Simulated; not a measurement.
In doubt: one-shot GW on d or f shells is unsure, so the values of those runs are not to be relied on.

Rows from a G0W0 calculation on Cs2AgSbBr6 (Fm-3m) (G0W0 on r2SCAN, plane waves, PAW; PAW set soft_1; 2×2×2 mesh, 1099 empty bands, screening to 120 eV, PAW set soft_1 files), in eV. Spin-orbit coupling is left out.

| row | k | band | start | Σx | Σc at the solution | Vxc |
| --- | --- | --- | --- | --- | --- | --- |
| A | (0.000, 0.000, -0.500) | c1 | 4.936 | -9.351 | -3.517 | -13.161 |
| B | (0.000, 0.000, -0.500) | v2 | 2.231 | -22.738 | 2.978 | -19.072 |
| C | (0.000, -0.500, -0.500) | v1 | 3.752 | -23.074 | 1.862 | -20.746 |
| D | (0.000, 0.000, -0.500) | c2 | 7.151 | -12.150 | -3.590 | -16.171 |
| E | (0.000, -0.500, -0.500) | c1 | 6.368 | -10.168 | -3.596 | -14.134 |
| F | (0.000, 0.000, -0.500) | v1 | 2.598 | -18.317 | 1.381 | -16.361 |

Question: Give the quasiparticle energies and the shift of each level.

The quasiparticle equation reads E = start + Σx + Σc(E) − Vxc.

| row | E (eV) | shift (eV) |
| --- | --- | --- |
| A | 5.228 | +0.292 |
| B | 1.543 | −0.688 |
| C | 3.285 | −0.467 |
| D | 7.582 | +0.431 |
| E | 6.737 | +0.369 |
| F | 2.023 | −0.575 |

The gap over the computed points goes from 1.18 eV to 1.94 eV.

Limits: not at the basis limit; d shell near the gap, gap tends to lie low; no spin-orbit coupling; coarse k mesh.

The run (G0W0, r2SCAN, Cs2AgSbBr6, 10 atoms, k-mesh 2×2×2, cutoff 500 eV, 1099 empty bands, screening cutoff 120 eV, contour deformation) took 26 s on 1 × NVIDIA H100 80GB HBM3 (shared by up to 6 runs) with 3 threads of AMD EPYC 7R13 (Zen 3), shared host.

[Runs of the session that timed out or met a known fault of the program may be left out.]

[Cells called generated may have been cut or substituted from an entry of the Crystallography Open Database or the Materials Project.]

[Hosts, paths, dates, database ids (printed as entryN), source tags and the programs' standing remarks are cut or masked in the printed files.]
